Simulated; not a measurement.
# Be_Zn (0) in a 72-atom cell of ZnO (P6_3mc), part 2 of 2

How does the lattice of ZnO (P6_3mc) respond to Be_Zn at charge 0, and which states lie at the filling edge? The model is a cell of 72 host atoms with 1 Zn taken out and 1 Be put in.

Plane-wave PAW DFT, r2SCAN; relaxation and single points of a defect supercell.

So far: The starting structure; Geometry, r2SCAN.

### 3. Levels and charges at this geometry

Level of this step: plane-wave PAW DFT, r2SCAN; single point of a neutral defect supercell on the structure relaxed with r2SCAN; PAW set soft_1.

Defect states can disperse in a cell of this size, so the energy is taken again at a 2×2×2 shifted mesh, on the relaxed structure. This run also reports how far each state near the gap is spread.

The sampling is now a 2×2×2 shifted mesh.

File q0.point/input.yaml:

```yaml
crystal:
  checkpoint: "../q0.relax.run"
  host: checkpoint
basis:
  ecutwfc: 500
  xc_grid: 2
hamiltonian:
  xc: r2scan
  pseudopotentials: { kind: paw, paw: { folder: soft_1 } }
kpoints:
  mp_grid: { grid: [2, 2, 2], shift: [0.5, 0.5, 0.5] }
scf:
  occupations: { method: fermi_dirac, width: 0.01 }
  max_iter: 60
output:
  forces: true
  eigenvalues: true
  charged_corrections:
    epsilon: [5.3, 5.3, 5.34]
    static_epsilon: [10.07, 10.07, 10.93]
    defect_position: [0.444444, 0.555556, 0.500209]
  eigenstates: { localisation: true }
  populations: true
  band_densities: [{ bands: [v1, v1] }, { bands: [c1, c1] }]
  write_density: true
  write_potential: true
  volumetric_format: npy
  elf: true
checkpoint:
  read: "../q0.relax.run"
  write: "../q0.point.run"
  compress: false
  write_wavefunctions: false
  write_every: 100000
```

Command:

```bash
> dft run input.yaml --threads 4 --pin off --max-ram 15073MiB --backend cpu --events-out ev --progress --plain --runs-dir out
```

Numbers of over 12 decimals in the logs are rounded to 6 here.

Log:

```text
[...]
crystal.checkpoint: the structure is that of <dir>, a `relax` run, at its step 6: its result, under r2scan at a charge of 0 e; 72 atoms read, 0 with a starting moment; crystal.structure_sha256 for this input is
[...]
Crystal: 72 atoms, lattice volume = 850.248 Å³
Basis set: ecut = 500 eV, 21561 PW (Γ), exchange–correlation on 144×144×160 points (8 copies of the dense FFT grid, shifted against one another)
Bands: 391, of which v1, the nominal top of the filled ones, is band 319 counted from 1 (318 counted from 0)
Symmetry: 1 space group operations
[...]
k-points: 4 of 8 (time reversal used)
[...]
Stability of the state it starts from, as read at its close in the unpolarized treatment: not read negative (Ritz values of 1 − χ₀K, real part plus size of imaginary part, from 1.0 to 1.1, by its mixing steps under no symmetry)
[...]
SCF iter   7: F=-136987.259677 eV  HF=-136987.259677 eV  |F-HF|=6.18e-8  |Δ(HF+E_count)|=   7.89e-9  Δρ=3.70e-6  dr2=8.71e-8  dr2_τ=6.30e-9  ethr=1.57e-11  ⟨swp⟩=6.0  Hψ=10181  notcnv=0
SCF 1 converged in 7 iterations: F = -136987.259677 eV  dr2 = 8.71e-8
[...]
SCF converged after 7 iterations
Free energy (F): -136987.259677 eV
[...]
Internal energy: -136987.259677 eV  (E = F + TS)
E sigma→0 (E₀):  -136987.259677 eV
Fermi energy:    7.710311 eV
[...]
--- Forces (eV/Å), atoms counted from 1 ---
  atom   1  Zn    -0.00919809     0.00489057     0.00732526
  atom   2  Zn     0.01183205    -0.00370364     0.00610443
  [... 6 atoms left out ...]
  atom   9  Zn    -0.00842199     0.00786970     0.00703760
  [... 1 atom left out ...]
  atom  11  O      0.00721852    -0.03264187     0.01207457
  [... 1 atom left out ...]
  atom  13  Zn    -0.01182432     0.00429681     0.00919884
  [... 19 atoms left out ...]
  atom  33  Zn    -0.01150158     0.00377003     0.00536266
  [... 1 atom left out ...]
  atom  35  O     -0.01168133     0.00847011     0.00505545
  [... 2 atoms left out ...]
  atom  38  Be    -0.02037777     0.00746172    -0.00340417
  [... 1 atom left out ...]
  atom  40  O      0.00677348    -0.00329950    -0.03330416
  atom  41  Zn    -0.00967898     0.00358518     0.00575624
  [... 1 atom left out ...]
  atom  43  O      0.03382139     0.01154556     0.01171059
  [... 1 atom left out ...]
  atom  45  Zn    -0.01034350     0.00506902     0.00870416
  [... 27 atoms left out ...]
  max |Σ_I F_I| component: 5.66e-3 eV/Å
--- Band table (eV) ---
[...]
[... further k-points left out ...]
--- Löwdin populations: 72 sites ---
  site symbol       q [e]
     0     Zn     10.5209
     1     Zn     10.5211
  [... 6 atoms left out ...]
     8     Zn     10.5255
  [... 1 atom left out ...]
    10      O      7.3066
  [... 1 atom left out ...]
    12     Zn     10.5219
  [... 19 atoms left out ...]
    32     Zn     10.5254
  [... 1 atom left out ...]
    34      O      7.3070
  [... 2 atoms left out ...]
    37     Be      0.4392
  [... 1 atom left out ...]
    39      O      7.3155
    40     Zn     10.5254
  [... 1 atom left out ...]
    42      O      7.3067
  [... 1 atom left out ...]
    44     Zn     10.5219
  [... 27 atoms left out ...]
  spilling = 0.009371 (of n_electrons = 638.000000)
--- Band densities, each state counted as filled ---
  window                                       electrons  max residual (eV)  cut levels
  bands: [v1, v1]                               2.000000            8.4e-10           0
  bands: [c1, c1]                               2.000000             2.6e-5           0
```

It took 3.4 min on 4 threads of Arm Neoverse V1, shared host; peak memory 7.3 GiB.

Under r2SCAN at a 2×2×2 shifted mesh the largest force component on this structure is 0.03 eV/Å.

States next to the filling edge at the first k-point, on the run's own zero (eigenstates.tsv). The participation number counts the atoms that a state is spread over, of 72; bands count from 0.

```csv
spin,band,energy (eV),occupation,participation,largest share on,share
both,313,6.270,2.00,56.6,O72,0.04
both,314,6.291,2.00,53.9,O31,0.04
both,315,6.313,2.00,58.1,O32,0.03
both,316,6.348,2.00,52.9,O39,0.05
both,317,6.452,2.00,60.1,O72,0.03
both,318,6.531,2.00,59.3,O56,0.03
both,319,9.362,0.00,70.7,O51,0.02
both,320,10.193,0.00,59.0,O27,0.03
both,321,10.271,0.00,58.6,O39,0.03
both,322,10.529,0.00,68.6,O55,0.02
both,323,11.115,0.00,57.4,O23,0.03
```

Under r2SCAN at the first k-point of a 2×2×2 shifted mesh, the highest filled state is spread over 59 of 72 atoms, and the lowest empty one, 2.83 eV above it, is spread over 71 of 72 atoms.

Löwdin populations of the atoms near the centre, and their excess over far atoms of the same element, which can also hold differences between inequivalent host sites (the log counts sites from 0):

```
atom  distance from the centre (Å)  electrons  excess
Be38                          0.03      0.439       -
 O43                          1.71      7.307  -0.006
 O11                          1.71      7.307  -0.007
 O35                          1.72      7.307  -0.006
 O40                          1.72      7.315   0.002
Zn41                          3.11     10.525   0.005
 Zn9                          3.12     10.525   0.005
Zn45                          3.12     10.522   0.002
```

Smooth density of the highest filled band in the ac plane at fractional y = 0.556, through the centre, with atoms of Zn and O and Be within 0.45 Å of it.

Ten steps, logarithmic in the rise over the least value, from '0' (-0.01 × 1e-2 Å⁻³) to '9' (6.52 × 1e-2 Å⁻³), each cell a mean:
```
236851233137851233137851233
200001343200001343200001344
100001222100001222100001222
000000000000000000000000000
000000000000000000000000011
121132111000000121122121121
257774110123342111257774100
368984200257874101368985200
244343100256664100244343100
010000000122121100010000000
012321000000000000012310000
036862111100000111147841111
125751133210001232136631232
100000233210001232100001233
100000111100000111000000121
000000000000000000000000000
000000011000000011000000011
111132111111121111121121111
246774100246663100257763100
258874100258874101368874100
133232100134232100133232100
000000000000000000000000000
023431000013321000023431000
148973111148973111159962111
```
Columns run along a (9.7 Å), rows up along c (10.4 Å). Atoms in or near the plane, at fractional coordinates: Zn at (0.11, 0.00), O at (0.11, 0.19), Zn at (0.12, 0.50), O at (0.11, 0.69), Zn at (0.44, 0.00), O at (0.44, 0.19), Be at (0.44, 0.50), O at (0.44, 0.67), Zn at (0.77, 0.00), O at (0.77, 0.19), Zn at (0.77, 0.50), O at (0.78, 0.69).

Smooth density of the lowest empty band in the ac plane at fractional y = 0.556, through the centre, with atoms of Zn and O and Be within 0.45 Å of it.

Values in units of 1e-2 Å⁻³, 13 rows by 16 columns, each cell a mean:
```
0.1 0.2 0.2 0.1 0.1 0.1 0.2 0.2 0.1 0.1 0.1 0.2 0.2 0.2 0.1 0.1
0.2 0.2 0.2 0.1 0.1 0.1 0.2 0.3 0.2 0.1 0.1 0.2 0.2 0.2 0.1 0.1
0.2 0.1 0.1 0.2 0.3 0.3 0.1 0.1 0.2 0.3 0.3 0.1 0.1 0.1 0.3 0.3
0.1 1.4 1.2 0.1 0.2 0.1 0.6 1.4 0.2 0.2 0.2 0.3 1.8 0.6 0.1 0.2
0.1 0.9 0.7 0.1 0.1 0.1 0.7 1.6 0.2 0.1 0.1 0.2 1.2 0.4 0.1 0.2
0.2 0.1 0.1 0.2 0.1 0.1 0.1 0.1 0.1 0.1 0.2 0.2 0.1 0.2 0.2 0.2
0.2 0.3 0.3 0.2 0.1 0.1 0.1 0.1 0.1 0.1 0.1 0.2 0.4 0.2 0.2 0.1
0.1 0.3 0.3 0.1 0.1 0.1 0.1 0.1 0.1 0.1 0.1 0.2 0.3 0.2 0.1 0.1
0.2 0.2 0.2 0.2 0.2 0.2 0.1 0.1 0.2 0.2 0.2 0.2 0.2 0.2 0.2 0.2
0.1 0.4 0.4 0.1 0.3 0.2 0.2 0.3 0.1 0.3 0.3 0.2 0.5 0.2 0.2 0.3
0.1 1.9 1.7 0.1 0.2 0.1 1.1 2.3 0.3 0.2 0.1 0.5 2.6 0.8 0.1 0.2
0.2 0.2 0.2 0.2 0.2 0.2 0.1 0.2 0.1 0.2 0.2 0.1 0.2 0.1 0.2 0.2
0.2 0.3 0.3 0.3 0.2 0.2 0.2 0.3 0.2 0.2 0.2 0.2 0.4 0.2 0.2 0.2
```
Columns run along a (9.7 Å), rows up along c (10.4 Å). Atoms in or near the plane, at fractional coordinates: Zn at (0.11, 0.00), O at (0.11, 0.19), Zn at (0.12, 0.50), O at (0.11, 0.69), Zn at (0.44, 0.00), O at (0.44, 0.19), Be at (0.44, 0.50), O at (0.44, 0.67), Zn at (0.77, 0.00), O at (0.77, 0.19), Zn at (0.77, 0.50), O at (0.78, 0.69).

ELF in the ac plane at fractional y = 0.556, through the centre, with atoms of Zn and O and Be within 0.45 Å of it. It is the smooth field of the valence electrons, not physical close to the nuclei.

Values, 13 rows by 16 columns, each cell a mean:
```
0.17 0.07 0.07 0.21 0.53 0.28 0.09 0.06 0.13 0.46 0.41 0.11 0.06 0.10 0.35 0.54
0.13 0.08 0.08 0.17 0.36 0.23 0.09 0.09 0.13 0.33 0.29 0.09 0.08 0.08 0.23 0.31
0.13 0.32 0.31 0.12 0.13 0.11 0.13 0.16 0.10 0.13 0.11 0.19 0.35 0.24 0.11 0.13
0.46 0.70 0.72 0.40 0.13 0.21 0.65 0.70 0.47 0.14 0.15 0.65 0.65 0.72 0.22 0.12
0.48 0.70 0.69 0.40 0.07 0.35 0.74 0.64 0.67 0.14 0.14 0.61 0.68 0.69 0.24 0.07
0.12 0.14 0.13 0.11 0.09 0.14 0.42 0.54 0.27 0.11 0.09 0.13 0.12 0.14 0.08 0.07
0.14 0.02 0.02 0.15 0.52 0.58 0.17 0.03 0.40 0.60 0.32 0.08 0.01 0.07 0.26 0.41
0.19 0.11 0.12 0.20 0.56 0.55 0.20 0.08 0.38 0.59 0.40 0.12 0.12 0.11 0.37 0.52
0.08 0.09 0.09 0.09 0.15 0.13 0.07 0.07 0.09 0.16 0.13 0.08 0.10 0.08 0.11 0.15
0.28 0.66 0.65 0.27 0.14 0.17 0.54 0.64 0.36 0.14 0.14 0.48 0.68 0.54 0.15 0.14
0.54 0.67 0.68 0.52 0.10 0.35 0.74 0.60 0.67 0.15 0.19 0.72 0.58 0.75 0.26 0.10
0.23 0.43 0.43 0.22 0.04 0.16 0.43 0.48 0.33 0.07 0.09 0.34 0.45 0.37 0.11 0.04
0.12 0.03 0.04 0.12 0.16 0.12 0.07 0.03 0.11 0.15 0.14 0.10 0.02 0.08 0.14 0.19
```
Columns run along a (9.7 Å), rows up along c (10.4 Å). Atoms in or near the plane, at fractional coordinates: Zn at (0.11, 0.00), O at (0.11, 0.19), Zn at (0.12, 0.50), O at (0.11, 0.69), Zn at (0.44, 0.00), O at (0.44, 0.19), Be at (0.44, 0.50), O at (0.44, 0.67), Zn at (0.77, 0.00), O at (0.77, 0.19), Zn at (0.77, 0.50), O at (0.78, 0.69).

From the caveats of place-levels on the r2SCAN run of this state at a 2×2×2 shifted mesh, each cut to its opening words:

- charge 0: its displacements don't fall off away from the defect: farther atoms stand 0.019 Å off the host's places

### 4. Outcome

```
charge                                                                 : 0
total moment                                                           : none, the run has no spin polarisation
energy gained in the first finished relaxation of this state as set up : 2.27 eV, from the randomly displaced start
largest displacement from the ideal sites                              : 0.26 Å
neighbours of Be38                                                     : O 1.70, O 1.72, O 1.72, O 1.72, Zn 3.10, Zn 3.10, Zn 3.11, Zn 3.14, Zn 3.14, Zn 3.14 Å
move of Be38 off its site                                              : 0.02 Å
highest filled state at the first k-point                              : spread over 59 of 72 atoms
lowest empty state at the first k-point                                : 2.83 eV above it, spread over 71 of 72 atoms
```

In words: At charge 0 the cell relaxes by 2.27 eV from its start (a figure that depends in part on that start) in its first finished relaxation; after the last one (r2SCAN) atoms stand up to 0.26 Å from the ideal sites; at the first k-point the highest filled state is spread over 59 of 72 atoms and the lowest empty one lies 2.83 eV above it. place-levels (r2SCAN) holds charge 0 at 0 μB, and puts (+1/0) at 0.00 eV (with band filling) and (0/−1) at 1.26 eV (with band filling) above the valence top, with a gap of 1.23 eV. The energy fell by 2.267 eV from the randomly displaced start; against the sites as typed, O40 ends farthest off, by 0.26 Å, once the mean shift is taken out. Keep in mind: r2SCAN makes the gap too small and tends to spread out bound carriers.

[Logs are printed without paths, hosts, clocks, repeated set-up lines and the standing remarks that a program may print on its own settings, such as how far it seeks lower states.]

[Hosts, paths, dates, database ids (printed as entryN), source tags and the programs' standing remarks are cut or masked in the printed files.]

[A defect's name tells the site on which it was built; relaxed atoms can leave that site.]

[For some hosts the program warned that the k-mesh of the response run may be too coarse for force constants and the static dielectric constant; such warnings are not shown here.]
